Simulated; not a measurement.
## CaLa2S4 (I-42d): H_S, q = 0

One charge state (0) of a hydrogen on a lattice site in CaLa2S4 (I-42d), run in a cell of 56 host atoms with 1 S taken out and 1 H put in.

Method: plane-wave PAW DFT, PBEsol and HSE06; relaxation and single points of a defect supercell.

Report form: the programs' logs are mostly left out.

In doubt: the hybrid run may have settled on a false gap or state (step 3), so the values of those runs are not to be relied on; a hybrid run on one k-point (steps 3, 4), which bears on gaps, levels and energies.

### 1. Set-up

The cell holds 56 atoms: 8 Ca, 16 La, 31 S and 1 H. Cell: a = 12.120 Å, b = 12.120 Å, c = 12.088 Å, α = 60.1°, β = 60.1°, γ = 59.8°. It derives from CaLa2S4 (space group I-42d). Nearest the centre at fractional (0.401, 0.649, 0.673): H30 at 0.00 Å, Ca3 at 2.86 Å, La10 at 2.88 Å, La15 at 2.89 Å, La22 at 3.01 Å, Ca5 at 3.06 Å, La18 at 3.09 Å, S35 at 3.26 Å.

Known beforehand: the electronic dielectric constant, (7.84, 7.84, 7.91), and the static one, (19.34, 19.34, 21.06), from a response run on this crystal (DFPT, PBEsol) at that run's own cell.

The cell's shortest repeat is 12.1 Å.

The total moment is held at 1 μB.

### 2. Relaxing the atoms, PBEsol

Each atom starts 0.05 Å or so off its site in a random direction. Forces are taken at one point at (¼, ¼, ¼). The electron count is odd, so at least one spin is unpaired; this run locks the moment at 1 μB.

The input, q0_M1.relax/input.yaml:

```yaml
crystal:
  lattice:
    - [0.0, 8.54729057, 8.59293813]
    - [8.54729057, 0.0, 8.59293813]
    - [8.54729057, 8.54729057, 0.0]
  atoms:
    - { symbol: Ca, position: [0.0, 0.0, 0.0] }
    - { symbol: Ca, position: [0.25, 0.25, 0.25] }
    - { symbol: Ca, position: [0.5, 0.5, 0.5] }
    - { symbol: Ca, position: [0.75, 0.75, 0.75] }
    - { symbol: Ca, position: [0.125, 0.625, 0.875] }
    - { symbol: Ca, position: [0.375, 0.875, 0.125] }
    - { symbol: Ca, position: [0.625, 0.125, 0.375] }
    - { symbol: Ca, position: [0.875, 0.375, 0.625] }
[... 44 atom lines left out ...]
    - { symbol: S, position: [0.026317, 0.774242, 0.651122] }
    - { symbol: S, position: [0.276317, 0.024242, 0.901122] }
    - { symbol: S, position: [0.526317, 0.274242, 0.151122] }
    - { symbol: S, position: [0.776317, 0.524242, 0.401122] }
  supercell: [1, 1, 1]
  defects: [{ substitution: { at: 29, symbol: H } }]
basis:
  ecutwfc: 420
  xc_grid: 2
hamiltonian:
  xc: pbesol
kpoints:
  mp_grid: { grid: [1, 1, 1], shift: [0.25, 0.25, 0.25] }
magnetization:
  spin_polarized: true
  initial_magnetization: 1
  spin_locking: { lock_magnetization: hard }
scf:
  occupations: { method: fixed }
  max_iter: 100
output:
  forces: true
  charged_corrections:
    epsilon: [7.84, 7.84, 7.91]
    static_epsilon: [19.34, 19.34, 21.06]
    defect_position: [0.401317, 0.649241, 0.67332]
relax:
  f_tol: 0.02
  max_steps: 60
  random_displacement: { amplitude: 0.05, seed: 2551 }
checkpoint:
  write: "../q0_M1.relax.run"
  compress: false
  write_wavefunctions: true
  write_every: 100000
```

Command:

```sh
> dft run input.yaml --threads 8 --pin off --max-ram 17899MiB --backend cpu --events-out ev --progress --plain --runs-dir out
```

Wall time 2 min (8 threads of Arm Neoverse V2, shared host); peak memory 4 GiB.

The steps of the relaxation:

| step | energy less that of the first step (eV) | largest force component (eV/Å) |
| --- | --- | --- |
| 1 | 0.0000 | 0.7358 |
| 2 | -0.1960 | 1.0525 |
| 3 | -0.7056 | 0.2216 |
| 4 | -0.7921 | 0.1604 |
| 5 | -0.8288 | 0.1461 |
| 6 | -0.8437 | 0.0695 |
| 7 | -0.8479 | 0.0221 |
| 8 | -0.8489 | 0.0078 |

The atoms that moved most (Å, from the sites as typed, ahead of the random displacement):

| atom | dx | dy | dz | length |
| --- | --- | --- | --- | --- |
| H30 | -0.425 | -0.416 | 0.483 | 0.765 |
| S35 | 0.015 | -0.184 | -0.120 | 0.220 |
| S50 | 0.115 | 0.004 | 0.181 | 0.214 |
| S37 | -0.191 | 0.080 | -0.022 | 0.208 |
| Ca5 | 0.083 | -0.016 | -0.134 | 0.159 |
| La22 | -0.007 | 0.110 | -0.099 | 0.149 |
| La18 | 0.094 | 0.074 | 0.023 | 0.121 |
| S38 | 0.000 | 0.001 | -0.065 | 0.065 |

The largest force component ends at 0.0078 eV/Å, within the tolerance of 0.02 eV/Å. The energy fell by 0.85 eV, counted from the randomly displaced start.

Neighbours of H30 at the end:

| atom | distance (Å) |
| --- | --- |
| La15 | 2.455 |
| Ca3 | 2.469 |
| La10 | 2.475 |
| S27 | 2.974 |
| S35 | 3.328 |
| S37 | 3.397 |
| S50 | 3.418 |
| S56 | 3.619 |
| S42 | 3.648 |
| S46 | 3.666 |

### 3. Geometry, HSE06

A change of functional changes the forces, most of all where a carrier localises, so the structure is relaxed again under HSE06.

The sampling is now the zone centre alone.

The input, q0_M1.hrelax/input.yaml:

```yaml
crystal:
  checkpoint: "../q0_M1.relax.run"
  host: checkpoint
basis:
  ecutwfc: 420
  xc_grid: 2
hamiltonian:
  xc: hse06
kpoints:
  mp_grid: { grid: [1, 1, 1] }
magnetization:
  spin_polarized: true
  initial_magnetization: 1
  spin_locking: { lock_magnetization: hard }
scf:
  occupations: { method: fixed }
  max_iter: 100
output:
  forces: true
  charged_corrections:
    epsilon: [7.84, 7.84, 7.91]
    static_epsilon: [19.34, 19.34, 21.06]
    defect_position: [0.401317, 0.649241, 0.67332]
relax:
  f_tol: 0.03
  max_steps: 40
  escape_saddle: false
checkpoint:
  read: "../q0_M1.relax.run"
  write: "../q0_M1.hrelax.run"
  compress: false
  write_wavefunctions: true
  write_every: 100000
```

It took 7.7 min on 8 threads; peak memory 3.7 GiB; 58 min of CPU time.

Relaxation path:

| step | energy less that of the first step (eV) | largest force component (eV/Å) |
| --- | --- | --- |
| 1 | 0.0000 | 0.0789 |
| 2 | 0.0114 | 0.1914 |
| 3 | -0.0087 | 0.0121 |

Relaxation step 2 was tried and not accepted.

The atoms that moved most (Å):

| atom | dx | dy | dz | length |
| --- | --- | --- | --- | --- |
| H30 | -0.005 | 0.017 | -0.019 | 0.026 |
| S50 | 0.016 | -0.007 | 0.011 | 0.021 |
| S37 | -0.014 | 0.007 | -0.001 | 0.016 |
| S52 | 0.015 | 0.004 | -0.005 | 0.016 |
| S43 | 0.003 | -0.011 | -0.003 | 0.012 |
| S26 | -0.006 | -0.008 | 0.007 | 0.012 |
| La19 | -0.001 | 0.012 | 0.001 | 0.012 |
| La15 | 0.002 | -0.006 | -0.009 | 0.011 |

The largest force component ends at 0.0121 eV/Å, within the tolerance of 0.03 eV/Å. The energy fell by 0.01 eV.

Neighbours of H30 at the end:

| atom | distance (Å) |
| --- | --- |
| La15 | 2.456 |
| Ca3 | 2.457 |
| La10 | 2.488 |
| S27 | 2.993 |
| S35 | 3.314 |
| S50 | 3.382 |
| S37 | 3.388 |
| S56 | 3.616 |
| S46 | 3.672 |
| S42 | 3.675 |

### 4. Single point on the relaxed structure

The energy is taken again at one point at (¼, ¼, ¼), on the same structure. This run also reports how far each state near the gap is spread, and the spin density at the nuclei.

The sampling is now one point at (¼, ¼, ¼).

The input, q0_M1.hybq/input.yaml:

```yaml
crystal:
  checkpoint: "../q0_M1.hrelax.run"
  host: checkpoint
basis:
  ecutwfc: 420
  xc_grid: 2
hamiltonian:
  xc: hse06
kpoints:
  mp_grid: { grid: [1, 1, 1], shift: [0.25, 0.25, 0.25] }
magnetization:
  spin_polarized: true
  initial_magnetization: 1
  spin_locking: { lock_magnetization: hard }
scf:
  occupations: { method: fixed }
  max_iter: 100
output:
  forces: true
  charged_corrections:
    epsilon: [7.84, 7.84, 7.91]
    static_epsilon: [19.34, 19.34, 21.06]
    defect_position: [0.401317, 0.649241, 0.67332]
  eigenvalues: true
  eigenstates: { localisation: true }
  populations: true
  efg: {}
  write_density: true
  write_potential: true
  volumetric_format: npy
checkpoint:
  read: "../q0_M1.hrelax.run"
  write: "../q0_M1.hybq.run"
  compress: false
  write_wavefunctions: false
  write_every: 100000
```

The job ended after 11 min (8 threads; peak memory 6.3 GiB).

Under HSE06 at one point at (¼, ¼, ¼) the largest force component on this structure is 0.08 eV/Å.

From eigenstates.tsv, first k-point; energies on the run's zero. The participation number counts the atoms that a state is spread over, of 56; bands count from 0.

| spin | band | energy (eV) | occupation | participation | largest share on | share |
| --- | --- | --- | --- | --- | --- | --- |
| down | 215 | 7.860 | 1.00 | 33.9 | S42 | 0.06 |
| down | 216 | 7.942 | 1.00 | 36.1 | S33 | 0.06 |
| down | 217 | 8.110 | 1.00 | 36.2 | S52 | 0.05 |
| down | 218 | 8.140 | 1.00 | 34.4 | S39 | 0.05 |
| down | 219 | 8.199 | 1.00 | 25.3 | S29 | 0.08 |
| down | 220 | 8.263 | 1.00 | 22.7 | S25 | 0.06 |
| down | 221 | 11.478 | 0.00 | 45.2 | La22 | 0.05 |
| down | 222 | 11.640 | 0.00 | 38.9 | La22 | 0.07 |
| down | 223 | 11.728 | 0.00 | 40.9 | La18 | 0.06 |
| down | 224 | 11.784 | 0.00 | 42.8 | La10 | 0.05 |
| down | 225 | 11.856 | 0.00 | 42.2 | La13 | 0.05 |
| up | 216 | 7.937 | 1.00 | 36.1 | S33 | 0.06 |
| up | 217 | 8.107 | 1.00 | 36.2 | S52 | 0.05 |
| up | 218 | 8.136 | 1.00 | 34.4 | S39 | 0.05 |
| up | 219 | 8.195 | 1.00 | 25.6 | S29 | 0.08 |
| up | 220 | 8.258 | 1.00 | 22.7 | S25 | 0.06 |
| up | 221 | 11.217 | 1.00 | 44.5 | La22 | 0.05 |
| up | 222 | 11.590 | 0.00 | 34.6 | La22 | 0.08 |
| up | 223 | 11.688 | 0.00 | 39.9 | La18 | 0.06 |
| up | 224 | 11.742 | 0.00 | 42.7 | La12 | 0.05 |
| up | 225 | 11.817 | 0.00 | 42.1 | La13 | 0.05 |
| up | 226 | 11.878 | 0.00 | 38.4 | La24 | 0.06 |

Under HSE06 at one point at (¼, ¼, ¼), the highest filled state is spin up, spread over 45 of 56 atoms, and the lowest empty one, 0.26 eV above it, is spin down, spread over 45 of 56 atoms.

Valence electrons by atom (Löwdin), nearest atoms first, with the excess over far atoms of the same element, which can also hold differences between inequivalent host sites (the log counts sites from 0):

| atom | distance from the centre (Å) | electrons | excess |
| --- | --- | --- | --- |
| H30 | 0.75 | 1.362 | - |
| Ca3 | 2.82 | 8.364 | 0.003 |
| La10 | 2.85 | 10.492 | -0.003 |
| La15 | 2.87 | 10.500 | 0.005 |
| S50 | 3.04 | 6.664 | 0.091 |
| S35 | 3.04 | 6.577 | 0.004 |
| S37 | 3.07 | 6.591 | 0.018 |
| La22 | 3.15 | 10.511 | 0.015 |

The largest moments in the atoms' spheres: La22 0.03, La11 0.02, La19 0.02, La12 0.02, La9 0.02, La13 0.02 μB.

Isotropic hyperfine couplings from the contact spin densities (Fermi contact term with core polarisation, no dipolar part), the largest:

| atom | isotope | distance from the centre (Å) | contact spin density (e/Å³) | A (MHz) |
| --- | --- | --- | --- | --- |
| La22 | 139La | 3.15 | -0.158 | -14.9 |
| La19 | 139La | 5.89 | -0.132 | -12.4 |
| La10 | 139La | 2.85 | -0.127 | -11.9 |
| La14 | 139La | 6.20 | -0.112 | -10.6 |
| La23 | 139La | 5.88 | -0.106 | -10.0 |
| La20 | 139La | 6.14 | -0.105 | -9.9 |
| La17 | 139La | 4.87 | -0.102 | -9.6 |
| La16 | 139La | 5.48 | -0.101 | -9.5 |
| La18 | 139La | 3.22 | -0.0996 | -9.4 |
| La9 | 139La | 6.16 | -0.0863 | -8.1 |

Spin density in the ac plane at fractional y = 0.649, through the centre, with atoms of Ca and La and H and S within 0.45 Å of it.

Ten even steps from '0' (-2.39 × 1e-3 e/Å³) to '9' (9.47 × 1e-3 e/Å³), each cell a mean:
```
2222222233322222211111122222233332
2222222222322232222222212222222222
2222222222222333222333322222222122
2222232222222333222333333222222222
2222222222222233222233333322222322
3322222222222222222222222222222233
3322222222222222222222211122222223
3322222222211112222222222222222222
3221222222221101112222233322222222
3322233333222100122332223333332222
3332223332222111123576323333322112
2343222332222222223579622332211101
2344321121112222223455422332211211
2334332111123222222333322233221111
2334332111123322112232221233222212
3344432211112222112222211223332222
4554432222222222222222222223344422
2344332222333322222233222233446642
3322222222234433222334322344445642
2442222111223443322234532454334442
2222222211222222222222322233222332
2222222222222222111111222234432222
2222222222222222111122233238964322
2222222233222222211112223223665322
```
Columns run along a (12.1 Å), rows up along c (12.1 Å). Atoms in or near the plane, at fractional coordinates: Ca at (0.11, 0.89), La at (0.00, 0.25), La at (0.75, 0.13), H at (0.43, 0.60), S at (0.90, 0.53), S at (0.28, 0.40), S at (0.55, 0.03).

Valence density in the ac plane at fractional y = 0.649, through the centre, with atoms of Ca and La and H and S within 0.45 Å of it. It is the smooth field of the valence electrons, not physical close to the nuclei.

Ten steps, logarithmic in the rise over the least value, from '0' (0.0 e/Å³) to '9' (5.4 e/Å³), each cell a mean:
```
2443212333344443346665421122221111
3688632223334554323444321112222111
3699974111123454322222211112333221
1479985200001233332221111222333321
1235664200000011233433211333223222
2222221000000000124454321233322222
3333210000000000123455432112211112
2333321000011222112344432112221111
2333321000012354321233322223443221
2222221100001356432234432234566542
2222222221101234432245543234665664
3211223444321112221134554323565565
4211134566543111111113444322356665
3210124665664311122112233321123444
2110013466665421223222233332112333
3210001245665421123332223332223454
6421111123444321112332222222224677
7753222222222210001222222222124677
7764333332221110000123454421112577
7764323333221112211113677653111246
4443222232221223443323577776422223
2221122222111134566543467777532222
2111123332211124665664345676532222
2111123343322223565466422445421112
```
Columns run along a (12.1 Å), rows up along c (12.1 Å). Atoms in or near the plane, at fractional coordinates: Ca at (0.11, 0.89), La at (0.00, 0.25), La at (0.75, 0.13), H at (0.43, 0.60), S at (0.90, 0.53), S at (0.28, 0.40), S at (0.55, 0.03).

Electrostatic potential energy in the ac plane at fractional y = 0.649, through the centre, with atoms of Ca and La and H and S within 0.45 Å of it. With pseudopotentials it is smooth inside the atoms' cores, unlike the true potential.

Ten even steps from '0' (-30 eV) to '9' (13 eV), each cell a mean:
```
8767899999887678885225899998899998
7311479999986556899888999999999998
7300027899987656789999999999999999
9730015899999877889999998888999999
9986446899999998999999998777899999
9999888899999999999888999877789999
9999999999999999999888999988889999
9999999999999999999998999999999999
9889999999999978999888899999889999
9888999999999964899877789998534689
9888899999999998999865567898301148
9999999889999999999976556899721116
9999998633689999999998767889974236
9999999511038999999999988899999889
9999999841115999999999999999998889
7899999986336999999999999999987656
2589999999889999999999999999986200
0048999999999999999999889999986100
0016899999889999999998656789998510
0026899999988999999987300147899862
6667899999999999999997300102789988
9889999999999998634688620100489999
9999999999999998401148874101478999
9999999999988889721205898765689999
```
Columns run along a (12.1 Å; values clipped at the 3rd and 97th percentile), rows up along c (12.1 Å). Atoms in or near the plane, at fractional coordinates: Ca at (0.11, 0.89), La at (0.00, 0.25), La at (0.75, 0.13), H at (0.43, 0.60), S at (0.90, 0.53), S at (0.28, 0.40), S at (0.55, 0.03).

### 5. Results

| Item | Value |
| --- | --- |
| charge | 0 |
| total moment | 1.00 μB, locked in the input |
| energy gained in the first finished relaxation of this state as set up | 0.85 eV, from the randomly displaced start |
| largest displacement from the ideal sites (HSE06) | 0.76 Å, counted against the far atoms |
| neighbours of H30 (HSE06) | La 2.46, Ca 2.46, La 2.49, S 2.99, S 3.31, S 3.38, S 3.39 Å |
| move of H30 off its site | 0.76 Å |
| highest filled state at the first k-point | spin up, spread over 45 of 56 atoms |
| lowest empty state at the first k-point | 0.26 eV above it, spin down, spread over 45 of 56 atoms |
| largest moment in an atom's sphere | 0.03 μB on La22, 3.1 Å from the centre |

What this shows: At charge 0 the cell relaxes by 0.85 eV from its start (a figure that depends in part on that start) in its first finished relaxation; after the last one (HSE06) atoms stand up to 0.76 Å from the ideal sites; at the first k-point the highest filled state is spread over 45 of 56 atoms and the lowest empty one lies 0.26 eV above it. The energy fell by 0.849 eV from the randomly displaced start; against the sites as typed, H30 ends farthest off, by 0.77 Å. H30 ends 0.77 Å from where it was put, so the defect's name tells the start alone. Under HSE06, first to last step the energy falls by 0.009 eV; the largest move, 0.026 Å, is that of H30. Under HSE06 the spin or a carrier reads as spread out; as far as it is, those hyperfine couplings shrink as the cell grows and aren't those of a centre alone. Limits: one k-point off the zone centre stands for the whole zone; spin–orbit coupling, which can matter with heavy atoms, is left out.

[Logs are printed without paths, hosts, clocks, repeated set-up lines and the standing remarks that a program may print on its own settings, such as how far it seeks lower states.]

[Hosts, paths, dates, database ids (printed as entryN), source tags and the programs' standing remarks are cut or masked in the printed files.]

[A defect's name tells the site on which it was built; relaxed atoms can leave that site.]

[For some hosts the program warned that the k-mesh of the response run may be too coarse for force constants and the static dielectric constant; such warnings are not shown here.]
